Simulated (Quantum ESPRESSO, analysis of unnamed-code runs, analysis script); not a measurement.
**Be_Al in Al2O3 (R-3c): levels and formation energies (Quantum ESPRESSO)**

Aim: transition levels and formation energies of Be_Al in Al2O3 (R-3c), from a cell of 80 host atoms with 1 Al taken out and 1 Be put in.

Calculated with Quantum ESPRESSO 7.5; Quantum ESPRESSO plane-wave DFT, PBEsol, GBRV 1.5 PBEsol potentials.

## 1. Starting point

The cell holds 80 atoms: 31 Al, 1 Be and 48 O. Cell: a = 10.292 Å, b = 10.292 Å, c = 10.292 Å, α = 55.4°, β = 55.4°, γ = 55.4°. It derives from Al2O3 (space group R-3c). Nearest the centre at fractional (0.426, 0.426, 0.426): Be2 at 0.00 Å, O49 at 1.86 Å, O20 at 1.86 Å, O26 at 1.86 Å, O25 at 1.98 Å, O18 at 1.98 Å, O47 at 1.98 Å, Al1 at 2.66 Å.

Coordinates:

```
CELL_PARAMETERS angstrom
4.77998 2.75972 8.68628
-4.77998 2.75972 8.68628
0.00000 -5.51945 8.68628
ATOMIC_POSITIONS crystal
Al 0.32395 0.32395 0.32395
Be 0.42605 0.42605 0.42605
Al 0.07395 0.07395 0.07395
Al 0.17605 0.17605 0.17605
O 0.22208 0.02792 0.37500
O 0.47208 0.12500 0.27792
O 0.02792 0.37500 0.22208
O 0.37500 0.22208 0.02792
O 0.12500 0.27792 0.47208
O 0.27792 0.47208 0.12500
Al 0.32395 0.32395 0.82395
Al 0.42605 0.42605 0.92605
Al 0.07395 0.07395 0.57395
Al 0.17605 0.17605 0.67605
O 0.22208 0.02792 0.87500
O 0.47208 0.12500 0.77792
O 0.02792 0.37500 0.72208
O 0.37500 0.22208 0.52792
O 0.12500 0.27792 0.97208
O 0.27792 0.47208 0.62500
Al 0.32395 0.82395 0.32395
Al 0.42605 0.92605 0.42605
Al 0.07395 0.57395 0.07395
Al 0.17605 0.67605 0.17605
O 0.22208 0.52792 0.37500
O 0.47208 0.62500 0.27792
O 0.02792 0.87500 0.22208
O 0.37500 0.72208 0.02792
O 0.12500 0.77792 0.47208
O 0.27792 0.97208 0.12500
Al 0.32395 0.82395 0.82395
Al 0.42605 0.92605 0.92605
Al 0.07395 0.57395 0.57395
Al 0.17605 0.67605 0.67605
O 0.22208 0.52792 0.87500
O 0.47208 0.62500 0.77792
O 0.02792 0.87500 0.72208
O 0.37500 0.72208 0.52792
O 0.12500 0.77792 0.97208
O 0.27792 0.97208 0.62500
Al 0.82395 0.32395 0.32395
Al 0.92605 0.42605 0.42605
Al 0.57395 0.07395 0.07395
Al 0.67605 0.17605 0.17605
O 0.72208 0.02792 0.37500
O 0.97208 0.12500 0.27792
O 0.52792 0.37500 0.22208
O 0.87500 0.22208 0.02792
O 0.62500 0.27792 0.47208
O 0.77792 0.47208 0.12500
Al 0.82395 0.32395 0.82395
Al 0.92605 0.42605 0.92605
Al 0.57395 0.07395 0.57395
Al 0.67605 0.17605 0.67605
O 0.72208 0.02792 0.87500
O 0.97208 0.12500 0.77792
O 0.52792 0.37500 0.72208
O 0.87500 0.22208 0.52792
O 0.62500 0.27792 0.97208
O 0.77792 0.47208 0.62500
Al 0.82395 0.82395 0.32395
Al 0.92605 0.92605 0.42605
Al 0.57395 0.57395 0.07395
Al 0.67605 0.67605 0.17605
O 0.72208 0.52792 0.37500
O 0.97208 0.62500 0.27792
O 0.52792 0.87500 0.22208
O 0.87500 0.72208 0.02792
O 0.62500 0.77792 0.47208
O 0.77792 0.97208 0.12500
Al 0.82395 0.82395 0.82395
Al 0.92605 0.92605 0.92605
Al 0.57395 0.57395 0.57395
Al 0.67605 0.67605 0.67605
O 0.72208 0.52792 0.87500
O 0.97208 0.62500 0.77792
O 0.52792 0.87500 0.72208
O 0.87500 0.72208 0.52792
O 0.62500 0.77792 0.97208
O 0.77792 0.97208 0.62500
```

The host's dielectric constants go in as inputs: (3.30, 3.30, 3.26) along x, y and z for the electrons alone, (9.71, 9.71, 11.85) along x, y and z with the ions, from a response run on this crystal (DFPT, PBEsol, ph.x of Quantum ESPRESSO) at that run's own cell.

The cell's shortest repeat is 9.6 Å.

## 2. Quantum ESPRESSO: the charge states

Each charge needs its own total energy at its own relaxed structure. These runs start from structures relaxed at a lower cutoff in the same cell. A uniform background keeps charged cells neutral.

Method: Quantum ESPRESSO plane-wave DFT, PBEsol, GBRV 1.5 PBEsol potentials. One state in full; the table below says how the others differ.

Input file pw.in:

```
&CONTROL
  calculation = 'relax'
  prefix = 'pwscf'
  outdir = './tmp'
  pseudo_dir = './pseudo'
  tprnfor = .true.
  disk_io = 'low'
  nstep = 70
  forc_conv_thr = 0.00097
  etot_conv_thr = 0.0001
/
&SYSTEM
  ibrav = 0
  nat = 80
  ntyp = 3
  ecutwfc = 40
  ecutrho = 324
  nbnd = 197
  occupations = 'fixed'
  tot_charge = -1
  nosym = .true.
/
&ELECTRONS
  conv_thr = 8d-08
  electron_maxstep = 100
  mixing_beta = 0.5
/
&IONS
  ion_dynamics = 'bfgs'
/
ATOMIC_SPECIES
Al    26.9815 al_pbesol_v1.uspp.F.UPF
Be     9.0122 be_pbesol_v1.4.uspp.F.UPF
O     15.9990 o_pbesol_v1.2.uspp.F.UPF
CELL_PARAMETERS angstrom
   4.7799813494    2.7597235716    8.6862846280
  -4.7799813494    2.7597235716    8.6862846280
   0.0000000000   -5.5194471434    8.6862846280
ATOMIC_POSITIONS crystal
Al     0.3298283535    0.3299913940    0.3292138594
Be     0.4456889382    0.4452779740    0.4445748142
[... 8 atom lines left out ...]
Al     0.3241938163    0.3248047094    0.8216025632
[... 6 atom lines left out ...]
O      0.3708538346    0.2140020955    0.5315257038
[... 1 atom line left out ...]
O      0.2847843012    0.4731779962    0.6189401253
[... 4 atom lines left out ...]
O      0.2139481386    0.5321753562    0.3702130706
O      0.4730712248    0.6198661577    0.2840753244
[... 6 atom lines left out ...]
Al     0.0841802915    0.5697351602    0.5656459447
[... 13 atom lines left out ...]
O      0.5319243970    0.3709323328    0.2138690721
[... 1 atom line left out ...]
O      0.6197753279    0.2848868217    0.4724225612
[... 3 atom lines left out ...]
Al     0.5663884694    0.0843256430    0.5691144176
[... 9 atom lines left out ...]
Al     0.5695162017    0.5664416543    0.0838641685
[... 16 atom lines left out ...]
O      0.7765945993    0.9742979058    0.6240018501
K_POINTS crystal
1
0.25 0.25 0.25 1.0
```

Input file pp_potential.in:

```
&INPUTPP
  prefix = 'pwscf'
  outdir = './tmp'
  filplot = 'potential.dat'
  plot_num = 11
/
&PLOT
  nfile = 1
  filepp(1) = 'potential.dat'
  iflag = 3
  output_format = 6
  fileout = 'potential.cube'
/
```

On the command line:

```
OMP_NUM_THREADS=1 mpirun -n 4 pw.x -in pw.in > pw.out
OMP_NUM_THREADS=1 mpirun -n 4 pp.x -in pp_potential.in > pp_potential.out
```

What it wrote:

```text
[shortened: banners, details of potentials and solvers, and blank lines are left out]
     one sub-group per band group will be used
     scalapack distributed-memory algorithm (size of sub-group:  2*  2 procs)
     bravais-lattice index     =            0
     lattice parameter (alat)  =      19.4482  a.u.
     unit-cell volume          =    4639.5269 (a.u.)^3
     number of atoms/cell      =           80
     number of atomic types    =            3
     number of electrons       =       386.00
     number of Kohn-Sham states=          197
     kinetic-energy cutoff     =      40.0000  Ry
     charge density cutoff     =     324.0000  Ry
     scf convergence threshold =      8.0E-08
     mixing beta               =       0.5000
     number of iterations used =            8  plain     mixing
     energy convergence thresh.=      1.0E-04
     force convergence thresh. =      9.7E-04
     Exchange-correlation= SLA  PW   PSX  PSC
                           (   1   4  10   8   0   0   0)
     nstep                     =           70
     crystal axes: (cart. coord. in units of alat)
               a(1) = (   0.464457   0.268155   0.844022 )
               a(2) = (  -0.464457   0.268155   0.844022 )
               a(3) = (   0.000000  -0.536309   0.844022 )
     PseudoPot. # 1 for Al read from file:
     al_pbesol_v1.uspp.F.UPF
     Pseudo is Ultrasoft + core correction, Zval =  3.0
[...]
PseudoPot. # 2 for Be read from file:
     be_pbesol_v1.4.uspp.F.UPF
     Pseudo is Ultrasoft, Zval =  4.0
[...]
PseudoPot. # 3 for O  read from file:
     o_pbesol_v1.2.uspp.F.UPF
     Pseudo is Ultrasoft + core correction, Zval =  6.0
[...]
convergence has been achieved in  10 iterations
     Forces acting on atoms (cartesian axes, Ry/au):
     atom    1 type  1   force =    -0.00001043   -0.00020300   -0.00023181
[...]
Total force =     0.008277     Total SCF correction =     0.000080
[...]
number of scf cycles    =   1
     number of bfgs steps    =   0
     energy             new  =   -1791.8227479506 Ry
     new trust radius        =       0.0015614921 bohr
[...]
ATOMIC_POSITIONS (crystal)
Al               0.3298165814        0.3299807761        0.3292221271
[...]
Self-consistent Calculation
     iteration #  1     ecut=    40.00 Ry     beta= 0.50
     total energy              =   -1791.82280153 Ry
     estimated scf accuracy    <       0.00001087 Ry
     iteration #  2     ecut=    40.00 Ry     beta= 0.50
     total energy              =   -1791.82280271 Ry
     estimated scf accuracy    <       0.00000067 Ry
     iteration #  3     ecut=    40.00 Ry     beta= 0.50
[...]
k = 0.0000 0.0000 0.2962 ( 19818 PWs)   bands (ev):
   -89.1547 -11.7008 -11.1743 -10.7500 -10.7335 -10.7153 -10.6663 -10.6542
[...]
highest occupied, lowest unoccupied level (ev):     7.6625   13.6442
!    total energy              =   -1791.82280285 Ry
     estimated scf accuracy    <       0.00000006 Ry
[...]
convergence has been achieved in   3 iterations
     Forces acting on atoms (cartesian axes, Ry/au):
     atom    1 type  1   force =     0.00000349   -0.00002625   -0.00012306
[...]
Total force =     0.005233     Total SCF correction =     0.000355
[...]
bfgs converged in   2 scf cycles and   1 bfgs steps
[...]
End of BFGS Geometry Optimization
     Final energy             =   -1791.8228028450 Ry
[...]
ATOMIC_POSITIONS (crystal)
Al               0.3298165814        0.3299807761        0.3292221271
[...]
JOB DONE.
```

It took 2.2 min on 4 MPI ranks of Arm Neoverse V1, shared host; peak memory 1.9 GiB.

The runs, on 4 MPI ranks of Arm Neoverse V1, shared host:

```
charge  moment held (μB)                k-points  occupations    outcome  force calls  largest force component (eV/Å)     time
    −1           no spin  one point at (¼, ¼, ¼)        fixed  converged            2                           0.023  2.2 min
     0                 1  one point at (¼, ¼, ¼)        fixed  converged            5                           0.024   14 min
```

## 3. Corrections and levels

A charged cell interacts with its periodic copies and the background. The energy of a point charge, screened by the host's static dielectric constant, removes the leading part. The potential at far atoms (Gaussian weight of 0.7 Å), less the host's and less the model's, gives a shift, which enters times the charge.

The host is the defect-free supercell at the same k-points; band edges come from the unit cell, dense mesh. Chemical potentials: Al (fcc), Be (hcp) and O (O2 molecule), in the same program.

Quantum ESPRESSO, by state, in eV:

```
charge  moment (μB)  energy over the host, electrons at the valence top  point-charge term  shift at far sites  its spread  correction
    −1            0                                            -287.354              0.227              -0.094       0.013       0.321
     0            1                                            -287.527              0.000              -0.148       0.017       0.000
```

Potentials at atomic sites for charge −1, some of the atoms:

```
atom  distance from the model charge, at the starting site (Å)  potential less the host's (eV)  point-charge model (eV)
 O20                                                     1.816                           0.282                    0.315
 O25                                                     2.071                           0.762                    0.240
Al11                                                     3.213                          -0.186                    0.019
 O50                                                     3.240                          -0.138                    0.010
Al54                                                     3.505                          -0.198                   -0.009
 O17                                                     3.568                          -0.059                   -0.017
  O6                                                     3.890                           0.190                   -0.022
 O35                                                     4.327                          -0.160                   -0.054
 O30                                                     4.396                          -0.147                   -0.059
 O48                                                     4.461                          -0.126                   -0.065
Al52                                                     4.772                          -0.151                   -0.057
  O7                                                     5.074                          -0.168                   -0.070
 O37                                                     5.259                          -0.163                   -0.090
 O56                                                     5.391                          -0.172                   -0.092
Al61                                                     5.469                          -0.185                   -0.079
Al71                                                     5.763                          -0.194                   -0.088
```

Levels between the charges obtained, the lowest state of each, in eV from the valence top:

```
 level  corrected  uncorrected
(0/−1)      0.494        0.172
```

Limit set by the element alone; other compounds of these elements are not counted. Chemical potentials from the elements' reference states: Al 0.00 eV, O -5.17 eV, Be 0.00 eV. Formation energy by charge state (Al-rich; gap 5.99 eV):

```
charge  at valence top (eV)  at conduction bottom (eV)  correction included (eV)
     0                 4.10                       4.10                      0.00
    −1                 4.59                      -1.40                      0.32
```

```
Fermi level (eV)  lowest formation energy (eV)
            0.00                          4.10
            0.54                          4.05
            1.09                          3.50
            1.63                          2.96
            2.18                          2.41
            2.72                          1.87
            3.27                          1.32
            3.81                          0.78
            4.36                          0.23
            4.90                         -0.31
            5.44                         -0.85
            5.99                         -1.40
```

Limit set by the element alone; other compounds of these elements are not counted. Chemical potentials from the elements' reference states: O 0.00 eV, Al -7.75 eV, Be 0.00 eV. Formation energies (O-rich), with the Fermi level at the valence top and at the conduction bottom (gap 5.99 eV):

```
charge  at valence top (eV)  at conduction bottom (eV)  correction included (eV)
     0                -3.66                      -3.66                      0.00
    −1                -3.16                      -9.15                      0.32
```

(Fermi level (eV), lowest formation energy (eV)): (0.00, -3.66), (0.54, -3.71), (1.09, -4.25), (1.63, -4.79), (2.18, -5.34), (2.72, -5.88), (3.27, -6.43), (3.81, -6.97), (4.36, -7.52), (4.90, -8.06), (5.44, -8.61), (5.99, -9.15)

## 4. Results

```json
{"gap of the host": "5.99 eV", "level (0/minus 1)": "0.49 eV above the valence top", "formation energy at charge 0, Fermi level at the valence top, the exchanged atoms from their elements": "4.10 eV", "formation energy at charge minus 1, Fermi level at the valence top, the exchanged atoms from their elements": "4.59 eV"}
```

In words: With Quantum ESPRESSO, Be_Al has (0/−1) at 0.49 eV above the valence top, in a gap of 5.99 eV (charges −1 to 0 were run). The largest correction, 0.321 eV at charge −1, is 0.227 eV from the point charge and 0.094 eV from the shift. At some charges Be2 ends up to 0.6 Å off the site that it was put on. Under Al-rich conditions the lowest formation energy of the charges run is negative for Fermi levels from 4.59 to 5.99 eV. Under O-rich conditions the lowest formation energy of the charges run is negative for Fermi levels from 0.00 to 5.99 eV. The foreign element is taken from its own standard phase; compounds that it forms with the host's elements would lower its chemical potential, for oxides and fluorides by several eV, and raise these energies as much. Where the chemical potentials rest on the O2 molecule, as in the limit rich in that element, it is taken at 0 K, with no correction of the binding and no zero-point energy. Limits: one k-point off the zone centre stands for the whole zone; PBEsol makes the gap too small and tends to spread out bound carriers.

[Logs are printed without paths, hosts, clocks, repeated set-up lines and the standing remarks that a program may print on its own settings, such as how far it seeks lower states.]

[Hosts, paths, dates, database ids (printed as entryN), source tags and the programs' standing remarks are cut or masked in the printed files.]

[Where a table of states has a column of steps, it counts the stored structures, which are thinned; the runs took as many ionic steps or more.]

[For some hosts the program warned that the k-mesh of the response run may be too coarse for force constants and the static dielectric constant; such warnings are not shown here.]
